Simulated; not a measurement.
# The substitutional impurity Ca_Al in AlN (F-43m) at charge +1, part 2 of 2

Wanted: the geometry of Ca_Al at charge +1 in AlN (F-43m), and the states that it brings. We take a cell of 54 host atoms with 1 Al taken out and 1 Ca put in.

Plane-wave PAW DFT, r2SCAN; relaxation and single points of a defect supercell at fixed charge in a uniform background.

So far: The starting structure; Geometry, r2SCAN.

## Step 3: Levels and charges at this geometry

Level of this step: plane-wave PAW DFT, r2SCAN; single point of a charged defect supercell on the structure relaxed with r2SCAN; PAW set soft_1.

Defect states can disperse in a cell of this size, so the energy is taken again at a 2×2×2 shifted mesh, on the relaxed structure. This run also reports how far each state near the gap is spread.

The sampling is now a 2×2×2 shifted mesh.

File qp1.point/input.yaml:

```yaml
crystal:
  checkpoint: "../qp1.relax.run"
  host: checkpoint
total_charge: 1
basis:
  ecutwfc: 500
  xc_grid: 2
hamiltonian:
  xc: r2scan
  pseudopotentials: { kind: paw, paw: { folder: soft_1 } }
kpoints:
  mp_grid: { grid: [2, 2, 2], shift: [0.5, 0.5, 0.5] }
scf:
  occupations: { method: fermi_dirac, width: 0.01 }
  max_iter: 80
output:
  forces: true
  eigenvalues: true
  charged_corrections:
    epsilon: 4.64
    static_epsilon: 8.51
    defect_position: [0.333333, 0.666667, 0.666667]
  eigenstates: { localisation: true }
  populations: true
  band_densities: [{ bands: [v1, v1] }, { bands: [c1, c1] }]
  write_density: true
  write_potential: true
  volumetric_format: npy
  elf: true
checkpoint:
  read: "../qp1.relax.run"
  write: "../qp1.point.run"
  compress: false
  write_wavefunctions: false
  write_every: 100000
```

Run with:

```bash
$ dft run input.yaml --threads 4 --pin off --max-ram 7536MiB --backend cpu --events-out ev --progress --plain --runs-dir out
```

Numbers of over 12 decimals in the logs are rounded to 6 here.

What it wrote:

```text
[...]
crystal.checkpoint: the structure is that of <dir>, a `relax` run, at its step 25: its result, under r2scan at a charge of 1 e; 54 atoms read, 0 with a starting moment; crystal.structure_sha256 for this input is
[...]
Crystal: 54 atoms, lattice volume = 563.102 Å³
Basis set: ecut = 500 eV, 14331 PW (Γ), exchange–correlation on 144×144×144 points (8 copies of the dense FFT grid, shifted against one another)
Bands: 165, of which v1, the nominal top of the filled ones, is band 111 counted from 1 (110 counted from 0)
Symmetry: 1 space group operations
[...]
k-points: 4 of 8 (time reversal used)
[...]
Stability of the state it starts from, as read at its close in the unpolarized treatment: not read negative (Ritz values of 1 − χ₀K, real part plus size of imaginary part, from 1.0 to 1.2, by its mixing steps under no symmetry)
[...]
SCF iter  14: F=-26351.090003 eV  HF=-26351.090003 eV  |F-HF|=4.56e-8  |Δ(HF+E_count)|=   7.56e-9  Δρ=2.81e-6  dr2=6.51e-8  dr2_τ=1.91e-9  ethr=4.50e-11  ⟨swp⟩=18.8  Hψ=5610  notcnv=0
SCF 1 converged in 14 iterations: F = -26351.090003 eV  dr2 = 6.51e-8
[...]
SCF converged after 14 iterations
Free energy (F): -26351.090003 eV
[...]
Internal energy: -26351.080238 eV  (E = F + TS)
E sigma→0 (E₀):  -26351.085120 eV
Entropy (-TS):   -0.009765 eV (-0.181 meV/atom)
Fermi energy:    7.211020 eV
[...]
--- Forces (eV/Å), atoms counted from 1 ---
  atom   1  Al     0.04527345     0.06153989     0.03949918
  atom   2  N     -0.03955051    -0.06623798    -0.03074439
  [... 15 atoms left out ...]
  atom  18  N      0.00666735    -0.31200525     0.31269258
  [... 4 atoms left out ...]
  atom  23  Al     0.15091373    -0.06088415     0.12865386
  [... 1 atom left out ...]
  atom  25  Al     0.10403984     0.16553957    -0.05712390
  [... 4 atoms left out ...]
  atom  30  N     -0.22863419     0.10978730     0.14500864
  atom  31  Al     0.08947175     0.05387185    -0.11345519
  [... 2 atoms left out ...]
  atom  34  N      0.03930158    -0.22450078    -0.33426755
  atom  35  Ca     0.08016918     0.39758452     0.00015880
  atom  36  N      0.01570701     0.04758204    -0.19504358
  [... 10 atoms left out ...]
  atom  47  Al     0.04442226     0.00988474     0.23107078
  [... 5 atoms left out ...]
  atom  53  Al    -0.03281979     0.12847603     0.15701189
  [... 1 atom left out ...]
  max |Σ_I F_I| component: 7.50e-3 eV/Å
--- Charged-cell corrections in eV (Makov–Payne, q = +1.000 e, ε = 4.640 of the electrons, 8.510 with the ions) ---
[...]
E_corr1          = +0.542727  (monopole, q²α_M/2εL)
  F Makov-Payne    = n/a  (the rows are of the electrons' constant alone; dft place-levels tells what screens the charge)
[...]
--- Band table (eV) ---
[...]
[... further k-points left out ...]
--- Löwdin populations: 54 sites ---
  site symbol       q [e]
     0     Al      1.8756
     1      N      6.0366
  [... 15 atoms left out ...]
    17      N      5.9686
  [... 4 atoms left out ...]
    22     Al      1.9065
  [... 1 atom left out ...]
    24     Al      1.9004
  [... 4 atoms left out ...]
    29      N      6.0962
    30     Al      1.9004
  [... 2 atoms left out ...]
    33      N      5.9465
    34     Ca      8.1569
    35      N      6.1065
  [... 10 atoms left out ...]
    46     Al      1.9011
  [... 5 atoms left out ...]
    52     Al      1.9014
  [... 1 atom left out ...]
  spilling = 0.008642 (of n_electrons = 222.000000)
--- Band densities, each state counted as filled ---
  window                                       electrons  max residual (eV)  cut levels
  bands: [v1, v1]                               2.000000             4.2e-9           0
  bands: [c1, c1]                               2.000000             1.5e-5           0
```

The job ended after 59 s (4 threads of Arm Neoverse V1, shared host; peak memory 2.5 GiB; 3.7 min of CPU time).

Under r2SCAN at a 2×2×2 shifted mesh the largest force component on this structure is 0.40 eV/Å, so it isn't at rest in these settings.

From eigenstates.tsv, first k-point; energies on the run's zero. The participation number counts the atoms that a state is spread over, of 54; bands count from 0.

```tsv
spin	band	energy (eV)	occupation	participation	largest share on	share
both	105	6.532	2.00	24.9	N40	0.08
both	106	6.553	2.00	26.1	N44	0.08
both	107	6.747	2.00	23.9	N38	0.07
both	108	6.779	2.00	24.9	N26	0.08
both	109	7.010	2.00	5.1	N36	0.41
both	110	7.104	2.00	5.3	N30	0.40
both	111	7.331	0.00	6.0	N34	0.28
both	112	11.906	0.00	44.8	Ca35	0.06
both	113	12.033	0.00	47.2	Ca35	0.05
both	114	12.069	0.00	47.7	Ca35	0.04
both	115	12.183	0.00	52.5	N4	0.03
```

Valence electrons by atom (Löwdin), nearest atoms first, with the excess over far atoms of the same element, which can also hold differences between inequivalent host sites (the log counts sites from 0):

```tsv
atom	distance from the centre (Å)	electrons	excess
Ca35	0.27	8.157	-
N36	2.04	6.107	0.079
N30	2.05	6.096	0.069
N18	2.29	5.969	-0.059
N34	2.33	5.946	-0.081
Al31	3.07	1.900	0.029
Al53	3.08	1.901	0.030
Al47	3.08	1.901	0.029
```

ELF in the ac plane at fractional y = 0.667, through the centre, with atoms of Al and Ca within 0.45 Å of it. It is the smooth field of the valence electrons, not physical close to the nuclei.

Ten even steps from '_' (0.02) to '@' (0.85), each cell a mean:
```
____..--++++--________..======::________::----::..__
**++--............::::::..........::::::....__..::++
@@@@%%++::____::++%%%%%%**::____--##%%@@##--....--##
@@@@@@%%==____..++%%@@@@%%**--..--##@@@@@@##--..--##
@@@@@@%%==______..**@@@@@@%%**::::##@@@@@@@@##--::**
%%@@@@%%--..++**--::**@@@@@@%%==..==%%@@@@@@@@**..--
--##@@##::::%%@@@@**::**%%@@@@==____++@@@@@@@@##..__
__::++++::::%%@@@@@@**::++%%%%==__....==##%%%%**..__
____..::....##@@@@@@@@==..--==::________::==++==..__
--====--..__--%%@@@@@@**..__......::----::........::
%%@@@@##==..__::++****--______..--**%%%%##==..__..==
%%@@@@@@%%++..____........::....==##@@@@@@%%++::..==
%%@@@@@@@@%%==..::==++******==..--##@@@@@@@@%%++..--
**@@@@@@@@@@##::::**%%%%@@@@%%--..==%%@@@@@@@@%%::..
..**@@@@@@@@##..__--%%@@@@@@@@**____==%%@@@@@@%%--__
....++%%%%%%**..____==%%@@@@@@##______--%%%%%%##--__
______--==++--________--**####++..______::++++==::__
------::................::::--::....::::..........::
%%@@@@##--..__::++##%%##==..____::++##%%##==..__..==
%%@@@@@@##--..::**%%@@@@%%++..__::**%%@@@@%%++::..++
%%@@@@@@@@##--..++%%@@@@@@%%++..::**@@@@@@@@%%==..==
**@@@@@@@@@@**..--##@@@@@@@@%%--__++@@@@@@@@@@##....
..**@@@@@@@@##..__--%%@@@@@@@@==____++@@@@@@@@##..__
....++%%%%%%**..____::##%%%%%%==__..__==%%%%##**..__
```
Columns run along a (9.3 Å), rows up along c (9.3 Å). Atoms in or near the plane, at fractional coordinates: Al at (0.00, 0.01), Al at (0.01, 0.34), Al at (0.99, 0.67), Al at (0.34, 0.00), Al at (0.34, 0.32), Ca at (0.32, 0.64), Al at (0.67, 0.00), Al at (0.68, 0.33), Al at (0.67, 0.67).

Valence density in the ac plane at fractional y = 0.667, through the centre, with atoms of Al and Ca within 0.45 Å of it. It is the smooth field of the valence electrons, not physical close to the nuclei.

Ten steps, logarithmic in the rise over the least value, from '_' (0.1 e/Å³) to '@' (5.8 e/Å³), each cell a mean:
```
......::::::::..____..::::::::::..____..::::::::::..
----::..........::::::::::......::::::::::......::--
++++==::..____..::--====--::....::--====--::....::--
++**++==::______::==++++==--::..::--++++++==::..::==
++****==--::....::--++****++--::::--++****++==::::--
==++++++----++++==--==++**++==--::--==******++--::::
::======--==##%%%%**====++++==--....--==++++++==....
__::----::==##@@@@@@**--------::____..--======--..__
__..::....::**%%@@@@%%==::..::::..____..::::::::..__
::--::::..__--**%%@@%%++::____..::::::::::........::
--====--::..__--++****==::______::--====--::..__..::
==++**++==::....::------::..____::--++++++==::....::
==++****++==::....::--====--::..::--++****++==::::::
--++******++--::::--==++++==--::..--==******++==::::
..--++++++++--::..::==++++++==--....--==++**++==::__
__..--======--..____--==++++==--..____::======--::__
____..::::::::..____..::--------::____..::::::::::..
::::::::........::::::::::::::::::::::::::........::
--====--::..__..----==--::......::--====--::......::
==++++++--::....--==++++==--....::--==++++==::....::
==++****++--::::--==****++==--..::--++****++==::::::
--++******==--::::==++****++==::..--==******++--::..
..--++++++++--....::==++**++==--....--==++++++==::__
__..--======--..____::--======::____..--======--::__
```
Columns run along a (9.3 Å), rows up along c (9.3 Å). Atoms in or near the plane, at fractional coordinates: Al at (0.00, 0.01), Al at (0.01, 0.34), Al at (0.99, 0.67), Al at (0.34, 0.00), Al at (0.34, 0.32), Ca at (0.32, 0.64), Al at (0.67, 0.00), Al at (0.68, 0.33), Al at (0.67, 0.67).

Electrostatic potential energy in the ac plane at fractional y = 0.667, through the centre, with atoms of Al and Ca within 0.45 Å of it. With pseudopotentials it is smooth inside the atoms' cores, unlike the true potential.

Ten even steps from '_' (-10 eV) to '@' (16 eV), each cell a mean:
```
##==..==####==::**@@==::++##**----%%%%::--**##**::--
......==**##**==::::::..++####**--::::..::**####**--
++==++**########++==--==**######**++----++**######**
++==**##############******##########**++**##########
++--==**##******####**====****++++****--::****++++++
--++++****++::::--**##++==++==::..::====..==++::..::
----++****--______..++##****==..++++::==++++++::--**
%%----****==________..++####++..##@@**::++##**::==@@
%%==..++**++..________--**##**----####::--**##==::++
::..::++****==..______::++####**--::::..--**##**==::
==--==**####**++::....--**######**++----++**####**++
**++==**######****++++++**##########**++++##########
**++....++##**++********####**++++****--..++****++++
::==--..--++--::::==********++::..::====..::++--....
==::==++++++::::--::--++++++++..--==::--====++--::++
@@++::++##**::==@@##::==******::==@@%%::--****==::%%
%%**..==****==::##@@==::++####==::**%%==..++##**::--
::::..--**##**--::==--..++######==::--::..++**##++::
==--==++**####**==::::--++########++--::--++**####**
##**++**##########**++++**##########**++++********##
**++..::******++****++::++****++++****----****++--==
::==::..==++--..::==++::::++==....::====..--++::....
++::==++++++..--==::--++++++--..====::==++++++::--##
@@==::**##**::==@@%%::--**##++..##@@**::++##**--::%%
```
Columns run along a (9.3 Å; values clipped at the 3rd and 97th percentile), rows up along c (9.3 Å). Atoms in or near the plane, at fractional coordinates: Al at (0.00, 0.01), Al at (0.01, 0.34), Al at (0.99, 0.67), Al at (0.34, 0.00), Al at (0.34, 0.32), Ca at (0.32, 0.64), Al at (0.67, 0.00), Al at (0.68, 0.33), Al at (0.67, 0.67).

From the caveats of place-levels on the r2SCAN run of this state at a 2×2×2 shifted mesh, each cut to its opening words:

- charge +1: it parts from the run at its places by a charge that spreads by about 1.5 Å along one vector (1.3 Å or more is wide), by its potential at epsilon 4.64, taken [...]
- charge +1: its alignment with the host at atomic sites is doubtful: the mean over the far sites moves by -0.0812 eV from their farther parts to their nearer, more than [...]
- charge +1: the host's ions (past the first shell or, of a walk that freed a part, those that it held) aren't shown at rest: they stand up to 0.123 Å off their sites, 1.74 [...]
- charge +1: the far atoms show a dipole or second moment of the defect's charge, for which the correction takes or leaves out 0.245 eV: further moments aren't read, and [...]

## Step 4: Summary of results

* charge: +1
* total moment: none, the run has no spin polarisation
* energy over the lowest state of this charge, uncorrected: 0.54 eV
* energy gained in the first finished relaxation of this state as set up: 5.65 eV, from the randomly displaced start
* largest displacement from the ideal sites: 0.45 Å
* neighbours of Ca35: N 2.18, N 2.18, N 2.20, N 2.22, Al 2.99, Al 3.00, Al 3.01, Al 3.01 Å
* correction by place-levels, image charge and alignment (r2SCAN): 0.38 eV
* move of Ca35 off its site: 0.27 Å
* states at the filling edge: filled in part

In words: At charge +1 the cell relaxes by 5.65 eV from its start (a figure that depends in part on that start) in its first finished relaxation; after the last one (r2SCAN) atoms stand up to 0.45 Å from the ideal sites. place-levels (r2SCAN) holds charge +1 at 2 μB (lowest) and 0 μB (0.50 eV over the lowest), and puts (+1/0) at 0.45 eV above the valence top, with a gap of 3.92 eV. Another run of this charge, with another spin or start, lies 0.54 eV lower under r2SCAN at a 2×2×2 shifted mesh, so this is not the ground state. The energy fell by 5.646 eV from the randomly displaced start; against the sites as typed, N34 ends farthest off, by 0.45 Å, once the mean shift is taken out. Under r2SCAN at a 2×2×2 shifted mesh, some levels at the filling edge are filled in part, under a smearing of 0.01 eV. Keep in mind: r2SCAN makes the gap too small and tends to spread out bound carriers; force components of up to 0.40 eV/Å remain in a run at the final settings.

[Logs are printed without paths, hosts, clocks, repeated set-up lines and the standing remarks that a program may print on its own settings, such as how far it seeks lower states.]

[Hosts, paths, dates, database ids (printed as entryN), source tags and the programs' standing remarks are cut or masked in the printed files.]

[A defect's name tells the site on which it was built; relaxed atoms can leave that site.]

[For some hosts the program warned that the k-mesh of the response run may be too coarse for force constants and the static dielectric constant; such warnings are not shown here.]
